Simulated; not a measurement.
# GaN (F-43m): La_Ga, q = +1, part 2 of 2

Wanted: the geometry of La_Ga at charge +1 in GaN (F-43m), and the states that it brings. We take a cell of 54 host atoms with 1 Ga taken out and 1 La put in.

Plane-wave PAW DFT, r2SCAN; relaxation and single points of a defect supercell at fixed charge in a uniform background.

So far: Starting point; Relaxation, r2SCAN.

### Step 3. Single point

Level of this step: plane-wave PAW DFT, r2SCAN; single point of a charged defect supercell on the structure relaxed with r2SCAN; PAW set soft_1.

This run also reports how far each state near the gap is spread, and the spin density at the nuclei.

qp1_M1.point/input.yaml reads:

```yaml
crystal:
  checkpoint: "../qp1_M1.relax.run"
  host: checkpoint
total_charge: 1
basis:
  ecutwfc: 500
  xc_grid: 2
hamiltonian:
  xc: r2scan
  pseudopotentials: { kind: paw, paw: { folder: soft_1 } }
kpoints:
  mp_grid: { grid: [2, 2, 2], shift: [0.5, 0.5, 0.5] }
magnetization:
  spin_polarized: true
  initial_magnetization: 1
  spin_locking: { lock_magnetization: hard }
scf:
  occupations: { method: fixed }
  max_iter: 100
output:
  forces: true
  eigenvalues: true
  charged_corrections:
    epsilon: 6.0
    static_epsilon: 10.56
    defect_position: [0.333333, 0.666667, 0.666667]
  eigenstates: { localisation: true }
  populations: true
  efg: {}
  band_densities: [{ bands: [v1, v1] }, { bands: [c1, c1] }]
  write_density: true
  write_potential: true
  volumetric_format: npy
checkpoint:
  read: "../qp1_M1.relax.run"
  write: "../qp1_M1.point.run"
  compress: false
  write_wavefunctions: false
  write_every: 100000
```

On the command line:

```bash
dft run input.yaml --threads 4 --pin off --max-ram 7536MiB --backend cpu --events-out ev --progress --plain --runs-dir out
```

Numbers of over 12 decimals in the logs are rounded to 6 here.

The log of the run:

```text
[...]
crystal.checkpoint: the structure is that of <dir>, a `relax` run, at its step 7: its result, under r2scan at a charge of 1 e; 54 atoms read, 0 with a starting moment; crystal.structure_sha256 for this input is
La: projections on atomic orbitals take those of the free atom [Kr 4d10] 4f0 5s2 5p6 5d1 6s2, of charge +0.00 (hamiltonian.pseudopotentials.projection_atoms); the dataset's partial waves leave at most 1.9e-5 of an orbital's norm unspanned inside its sphere
La: output.efg is read without spin–orbit coupling, which moves field gradients at and beside such atoms by some per cent and up to a factor of two; PAW files take it under magnetization.noncollinear and magnetization.spin_orbit
[...]
Crystal: 54 atoms, lattice volume = 614.353 Å³
Basis set: ecut = 500 eV, 15593 PW (Γ), exchange–correlation on 144×144×144 points (8 copies of the dense FFT grid, shifted against one another)
Bands: 296, of which v1, the nominal top of the filled ones, is band 242 counted from 1 (241 counted from 0)
Symmetry: 1 space group operations
[...]
k-points: 4 of 8 (time reversal used)
[...]
Stability of the state it starts from, as read at its close in the collinear treatment: not read, because the mixer in use, unlike msr1, does not test its closes by its own steps (another_mixer); its run was given moments
Starting moments: Σ|m| = 1 μB on 54 of 54 sites; this step starts from the density that it was given
[...]
SCF iter   1: F=—  HF=-115245.545429 eV  |F-HF|=—  |Δ(HF+E_count)|=         —  Δρ=1.22e-6 (↑1.18e-6 ↓1.22e-6)  dr2=2.38e-8  dr2_τ=2.34e-10  dr2_m=6.39e-11  M=1.000 μB ∫|m|=1.176 μB  β_m=1.20  ethr=1.56e-11  ⟨swp⟩=3.5  Hψ=5856  notcnv=0
[...]
SCF iter   2: F=-115245.545429 eV  HF=-115245.545429 eV  |F-HF|=1.07e-8  |Δ(HF+E_count)|=   9.17e-9  Δρ=9.41e-7 (↑9.09e-7 ↓9.41e-7)  dr2=1.49e-8  dr2_τ=1.34e-10  dr2_m=2.08e-11  M=1.000 μB ∫|m|=1.176 μB  ethr=4.92e-12  ⟨swp⟩=6.0  Hψ=12040  notcnv=0
SCF 1 converged in 2 iterations: F = -115245.545429 eV  dr2 = 1.49e-8
[...]
this state was not tested for a lower state beside it, because the mixer in use, unlike msr1, does not test its closes by its own steps (another_mixer; see scf.mixing.algorithm and scf.lower_state_search)
SCF converged after 2 iterations
Magnetization: 1.0000 μB (242.0000 up, 241.0000 down)
Absolute magnetization: 1.1779 μB (∫|ρ↑−ρ↓|, with the PAW one-centre terms)
[...]
Per-site moments (μB) at R_I (Å): [(1.6618616200108567e-6, 0.803195), (0.000319457, 0.801536), (-7.691794042476522e-7, 0.803366), [... 51 left out ...]
Free energy (F): -115245.545429 eV
[...]
Internal energy: -115245.545429 eV  (E = F + TS)
E sigma→0 (E₀):  -115245.545429 eV
Fermi energy:    9.812540 (↑ 9.790585, ↓ 9.812540) eV
[...]
--- Forces (eV/Å), atoms counted from 1 ---
  atom   1  Ga    -0.00281411     0.00192323     0.00165213
  atom   2  N     -0.00101905     0.00157282     0.00003358
  [... 2 atoms left out ...]
  atom   5  Ga    -0.00330413     0.01075667    -0.00281514
  [... 12 atoms left out ...]
  atom  18  N      0.00361877    -0.00646122    -0.00539235
  [... 2 atoms left out ...]
  atom  21  Ga     0.00272447    -0.00158490    -0.00345654
  [... 1 atom left out ...]
  atom  23  Ga    -0.00023363    -0.00269142    -0.00084979
  [... 6 atoms left out ...]
  atom  30  N      0.01525820    -0.01156968    -0.00483187
  [... 3 atoms left out ...]
  atom  34  N      0.00509370    -0.00773719     0.00445377
  atom  35  La    -0.00131805    -0.00628499     0.01557537
  atom  36  N      0.00634692    -0.00519324     0.00418105
  [... 14 atoms left out ...]
  atom  51  Ga    -0.00049066     0.00529479     0.01235167
  [... 1 atom left out ...]
  atom  53  Ga     0.00090240     0.00519086     0.00549194
  [... 1 atom left out ...]
  max |Σ_I F_I| component: 5.93e-3 eV/Å
--- PAW observables at the nuclei: V_zz in 10²¹ V/m², potentials from the cell's mean, atoms counted from 1 ---
  [... 8 lines on atoms farther from the defect left out ...]
  atom   5  Ga V_zz =    -2.449464   η = 0.1638   by run symmetry: allowed
            electrostatic potential = -4135.919423 V   contact ρ = 191344.989534 e/Å³   contact ρ_s (e/Å³): all electrons -0.095049, valence -0.095257
  [... 24 lines on atoms farther from the defect left out ...]
  atom  18  N  V_zz =    -4.918338   η = 0.0410   by run symmetry: allowed
[...]
atom  21  Ga V_zz =    -2.361937   η = 0.2315   by run symmetry: allowed
[...]
atom  23  Ga V_zz =    -2.447080   η = 0.1240   by run symmetry: allowed
[...]
atom  30  N  V_zz =    +2.453272   η = 0.0171   by run symmetry: allowed
[...]
atom  34  N  V_zz =    -4.966321   η = 0.0405   by run symmetry: allowed
[...]
atom  35  La V_zz =    +5.146421   η = 0.1359   by run symmetry: allowed
[...]
atom  36  N  V_zz =    -4.710249   η = 0.0360   by run symmetry: allowed
[...]
atom  51  Ga V_zz =    -2.456112   η = 0.6320   by run symmetry: allowed
[...]
atom  53  Ga V_zz =    -2.643627   η = 0.4440   by run symmetry: allowed
[...]
--- Charged-cell corrections in eV (Makov–Payne, q = +1.000 e, ε = 6.000 of the electrons, 10.560 with the ions) ---
[...]
E_corr1          = +0.407697  (monopole, q²α_M/2εL)
  F Makov-Payne    = n/a  (the rows are of the electrons' constant alone; dft place-levels tells what screens the charge)
[...]
--- Band table (eV; the first three rows and the last of 8) ---
[...]
[... further k-points left out ...]
--- Löwdin populations: 54 sites ---
  site symbol       q [e]    m [muB]
     0     Ga     12.1501    -0.0001
     1      N      5.7960     0.0005
  [... 2 atoms left out ...]
     4     Ga     12.1590    -0.0019
  [... 12 atoms left out ...]
    17      N      5.6924     0.0764
  [... 2 atoms left out ...]
    20     Ga     12.1588    -0.0016
  [... 1 atom left out ...]
    22     Ga     12.1586    -0.0025
  [... 6 atoms left out ...]
    29      N      5.5722     0.5186
  [... 3 atoms left out ...]
    33      N      5.6967     0.0669
    34     La     10.3329     0.0869
    35      N      5.6913     0.0845
  [... 14 atoms left out ...]
    50     Ga     12.1595    -0.0015
  [... 1 atom left out ...]
    52     Ga     12.1591    -0.0016
  [... 1 atom left out ...]
  spilling = 0.001645 (of n_electrons = 483.000000)
--- Band densities, each state counted as filled ---
  window                                       electrons  max residual (eV)  cut levels
  bands: [v1, v1]                    1.000000 + 1.000000             3.6e-5           0
  bands: [c1, c1]                    1.000000 + 1.000000             2.1e-5           0
```

The job ended after 78 s (4 threads of AMD EPYC 9R14 (Zen 4), shared host; peak memory 4.8 GiB).

States next to the filling edge at the first k-point, on the run's own zero (eigenstates.tsv). The participation number counts the atoms that a state is spread over, of 54; bands count from 0.

```csv
spin,band,energy (eV),occupation,participation,largest share on,share
down,235,9.185,1.00,27.8,N12,0.07
down,236,9.244,1.00,33.8,N16,0.06
down,237,9.480,1.00,16.6,N34,0.15
down,238,9.623,1.00,7.3,N36,0.33
down,239,9.710,1.00,32.9,N36,0.06
down,240,9.763,1.00,33.5,N34,0.05
down,241,10.253,0.00,5.6,N30,0.38
down,242,12.671,0.00,50.0,La35,0.04
down,243,13.956,0.00,15.2,La35,0.23
down,244,14.257,0.00,10.2,La35,0.29
down,245,14.267,0.00,11.0,La35,0.28
up,236,9.151,1.00,25.6,N18,0.09
up,237,9.338,1.00,17.1,N36,0.16
up,238,9.406,1.00,18.4,N18,0.13
up,239,9.574,1.00,12.3,N36,0.22
up,240,9.729,1.00,34.0,N32,0.04
up,241,9.739,1.00,33.5,N36,0.05
up,242,12.645,0.00,49.8,La35,0.05
up,243,13.929,0.00,14.9,La35,0.23
up,244,14.228,0.00,9.7,La35,0.30
up,245,14.243,0.00,10.2,La35,0.29
up,246,14.276,0.00,15.4,La35,0.23
```

Under r2SCAN at the first k-point of a 2×2×2 shifted mesh, the highest filled state is spin down, spread over 34 of 54 atoms, and the lowest empty one, 0.49 eV above it, is spin down, spread over 6 of 54 atoms.

Löwdin populations of the atoms near the centre, and their excess over far atoms of the same element, which can also hold differences between inequivalent host sites (the log counts sites from 0):

```csv
atom,distance from the centre (Å),electrons,excess
La35,0.19,10.333,-
N34,2.17,5.697,-0.098
N36,2.18,5.691,-0.103
N18,2.19,5.692,-0.102
N30,2.45,5.572,-0.222
Ga21,3.22,12.159,0.013
Ga23,3.22,12.159,0.013
Ga51,3.22,12.159,0.014
```

The largest moments in the atoms' spheres: N30 0.41, N36 0.06, N18 0.06, N34 0.05, N24 0.05, La35 0.05 μB.

Isotropic hyperfine couplings from the contact spin densities (Fermi contact term with core polarisation, no dipolar part), the largest:

```csv
atom,isotope,distance from the centre (Å),contact spin density (e/Å³),A (MHz)
Ga29,69Ga,3.31,-0.394,-62.8
Ga47,69Ga,3.31,-0.386,-61.5
Ga25,69Ga,3.31,-0.385,-61.3
N30,14N,2.45,0.640,30.7
Ga13,69Ga,3.23,-0.101,-16.1
Ga53,69Ga,3.23,-0.101,-16.1
Ga31,69Ga,3.23,-0.1000,-15.9
Ga41,69Ga,5.50,-0.0954,-15.2
Ga5,69Ga,3.22,-0.0950,-15.2
Ga17,69Ga,3.23,-0.0945,-15.1
```

Spin density in the ac plane at fractional y = 0.667, through the centre, with atoms of Ga and La within 0.45 Å of it.

Values in units of 1e-3 e/Å³, 13 rows by 16 columns, each cell a mean:
```
 1.4 -0.1 -0.1  0.0 -0.1  1.2  0.1  0.1 -0.1 -0.2  0.1  0.2 -0.2 -0.2 -0.2  0.2
 3.1  0.0  0.6  0.5  0.5  0.5  0.4  3.6  2.3  0.1 -0.1  0.2  0.2 -0.1  0.3  2.8
 5.5  3.9  6.9  2.1 -1.2  2.0  7.5  5.5  4.7  1.2 -0.2  1.6  3.0  1.7 -0.2  1.8
 0.9  0.7  6.6  3.8 -2.5  0.2  3.0  7.8  1.1  0.0  1.1  0.5  1.5  1.5  0.0  1.0
 3.4 -0.1  0.6  1.7 -2.0  2.1 -1.7  0.6  1.3 -0.3  2.7  2.7  0.0  0.0 -0.1  1.7
 0.1  0.0 -0.1  0.5  0.7 -0.5 -0.3  0.6  0.8  0.1  0.0  0.1  0.0  0.0  0.0  0.0
 0.0  0.3  0.2  0.0  0.1  1.8  7.1  6.3  1.2  0.0  0.0  0.2  0.3  0.1  0.0  0.0
 0.0  0.1  0.3  0.1  0.1 -0.1  1.2  4.7  1.3 -0.4  0.3  0.1  0.3  0.1  0.0  0.0
 0.1  0.0  0.0  0.0  0.7  4.1  0.6  4.2  4.7  0.8  3.0  2.1  0.0  0.0  0.0  0.0
 0.0  0.0  0.0  0.0  0.0  0.4  0.0  0.2  1.3  0.5 -0.2  0.5 -0.1 -0.1  0.0  0.0
 0.0  0.1  0.0  0.0 -0.1  0.1  1.2  1.1  0.0 -0.2 -0.1  1.2  1.2  0.1  0.0  0.0
 0.0  0.3  0.4  0.0  0.1  0.0  1.7  3.1  0.6 -0.2 -0.2  0.7  2.7  1.8  0.0  0.1
 2.2  0.1  0.1  0.1  0.7  3.9  0.2  1.0  0.4 -0.1  0.8  0.1  0.4  1.2 -0.1  2.4
```
Columns run along a (9.5 Å), rows up along c (9.5 Å). Atoms in or near the plane, at fractional coordinates: Ga at (0.99, 0.00), Ga at (0.00, 0.33), Ga at (0.99, 0.66), Ga at (0.33, 0.00), Ga at (0.33, 0.33), La at (0.34, 0.68), Ga at (0.67, 0.00), Ga at (0.67, 0.33), Ga at (0.67, 0.66).

Valence density in the ac plane at fractional y = 0.667, through the centre, with atoms of Ga and La within 0.45 Å of it. It is the smooth field of the valence electrons, not physical close to the nuclei.

Values in e/Å³, 13 rows by 16 columns, each cell a mean:
```
 9  1  0  0  1  8  3  0  0  0  7  8  1  0  0  2
 0  0  0  0  0  0  1  0  0  0  0  1  0  0  0  0
 0  1  0  0  1  0  1  1  0  0  0  1  1  1  0  0
 4  1  0  1  2  2  1  0  0  1  9  3  1  1  1  8
19  1  0  0  1  2  2  1  0  0 14 14  1  0  0 10
 1  1  0  0  0  1  1  1  0  0  0  1  0  0  0  0
 0  1  1  0  0  0  1  0  0  0  0  1  1  0  0  0
 1  1  1  1  1  2  1  1  1  1  2  1  1  1  1  3
22  1  0  0  4 27  3  0  0  1 20 13  1  0  0 12
 4  1  0  0  0  4  2  0  0  0  2  4  1  0  0  1
 0  1  0  0  0  0  1  1  0  0  0  1  1  0  0  0
 1  1  1  0  1  1  1  1  1  0  1  1  1  1  0  1
14  1  0  0  5 23  2  1  0  1 20  6  1  0  1 15
```
Columns run along a (9.5 Å), rows up along c (9.5 Å). Atoms in or near the plane, at fractional coordinates: Ga at (0.99, 0.00), Ga at (0.00, 0.33), Ga at (0.99, 0.66), Ga at (0.33, 0.00), Ga at (0.33, 0.33), La at (0.34, 0.68), Ga at (0.67, 0.00), Ga at (0.67, 0.33), Ga at (0.67, 0.66).

Electrostatic potential energy in the ac plane at fractional y = 0.667, through the centre, with atoms of Ga and La within 0.45 Å of it. With pseudopotentials it is smooth inside the atoms' cores, unlike the true potential.

Ten even steps from '_' (-15 eV) to '@' (50 eV), each cell a mean:
```
@@##--::====--::++@@%%--::====--::**@@%%--::====----**
----::::--==----::--==::::--====--::====--::--====--::
--::::--------------::::--========----::::----======--
==------------------------============------==========
------------::::::----------------------::::----------
::--------::________::--------::::::::--::::----::::::
++::------::__________::------::==##**----------::++##
@@++::------______..____::----::==@@@@##----==--::**@@
@@##--::----::__________..------::**@@%%==::--==----##
====::::------::________..--------::====--::--==----::
::::::----==----::..__..::----====----::::----======--
==------======------------------======------==========
----::::--------------------------------::::----------
::----::----::::::::----------::::::::----::----::::::
++----------::==##++::--------::==##++----------::++##
@@**::--==--::++@@@@**::--==--::==@@@@**----==--::++@@
@@%%--::--==----##@@%%--::====--::**@@%%==::--==--::**
====--::--==----::==++--::--====--::==++--::--====--::
--::::----======--::::::----======--::::::----======--
==------==========--------============------==========
----::::--------------::::--------------::::----------
::----::----::::--::--::::----::::::::--::::----::::--
**----------::++%%**----------::++##++----------::**%%
@@**::--==--::++@@@@##----==--::++@@@@**::--==--::++@@
```
Columns run along a (9.5 Å; values clipped at the 3rd and 97th percentile), rows up along c (9.5 Å). Atoms in or near the plane, at fractional coordinates: Ga at (0.99, 0.00), Ga at (0.00, 0.33), Ga at (0.99, 0.66), Ga at (0.33, 0.00), Ga at (0.33, 0.33), La at (0.34, 0.68), Ga at (0.67, 0.00), Ga at (0.67, 0.33), Ga at (0.67, 0.66).

From the caveats of place-levels on the r2SCAN run of this state at a 2×2×2 shifted mesh, each cut to its opening words:

- charge +1 (1 μB): it parts from the run at its places by a charge that spreads by about 2.2 Å along one vector (1.3 Å or more is wide), by its potential at epsilon 6, taken for [...]
- charge +1 (1 μB): its alignment with the host at atomic sites is doubtful: the mean over the far sites moves by +0.0588 eV from their farther parts to their nearer, more than [...]
- charge +1 (1 μB): flagged: stability check not made

### Step 4. Results

```
charge                                                                 : +1
total moment                                                           : 1.00 μB, locked in the input
energy gained in the first finished relaxation of this state as set up : 5.64 eV, from the randomly displaced start
largest displacement from the ideal sites                              : 0.51 Å
neighbours of La35                                                     : N 2.25, N 2.25, N 2.26, N 2.26, Ga 3.15, Ga 3.16, Ga 3.16 Å
move of La35 off its site                                              : 0.20 Å
highest filled state at the first k-point                              : spin down, spread over 34 of 54 atoms
lowest empty state at the first k-point                                : 0.49 eV above it, spin down, spread over 6 of 54 atoms
largest moment in an atom's sphere                                     : 0.41 μB on N30
```

What this shows: At charge +1 the cell relaxes by 5.64 eV from its start (a figure that depends in part on that start) in its first finished relaxation; after the last one (r2SCAN) atoms stand up to 0.51 Å from the ideal sites; at the first k-point the highest filled state is spread over 34 of 54 atoms and the lowest empty one lies 0.49 eV above it. place-levels (r2SCAN) holds charge +1 at 1 μB, and puts (+1/0) at 0.06 eV above the valence top, with a gap of 2.17 eV. The energy fell by 5.640 eV from the randomly displaced start; against the sites as typed, N30 ends farthest off, by 0.51 Å, once the mean shift is taken out. Against a neutral run at the same places, place-levels reads the difference in charge as wide (2.16 Å where it is widest against the cell, wide from 1.35 Å); the carrier so read can be that of either run. What this leaves open: r2SCAN makes the gap too small and tends to spread out bound carriers; spin–orbit coupling, which can matter with heavy atoms, is left out.

[Logs are printed without paths, hosts, clocks, repeated set-up lines and the standing remarks that a program may print on its own settings, such as how far it seeks lower states.]

[Hosts, paths, dates, database ids (printed as entryN), source tags and the programs' standing remarks are cut or masked in the printed files.]

[A defect's name tells the site on which it was built; relaxed atoms can leave that site.]

[For some hosts the program warned that the k-mesh of the response run may be too coarse for force constants and the static dielectric constant; such warnings are not shown here.]
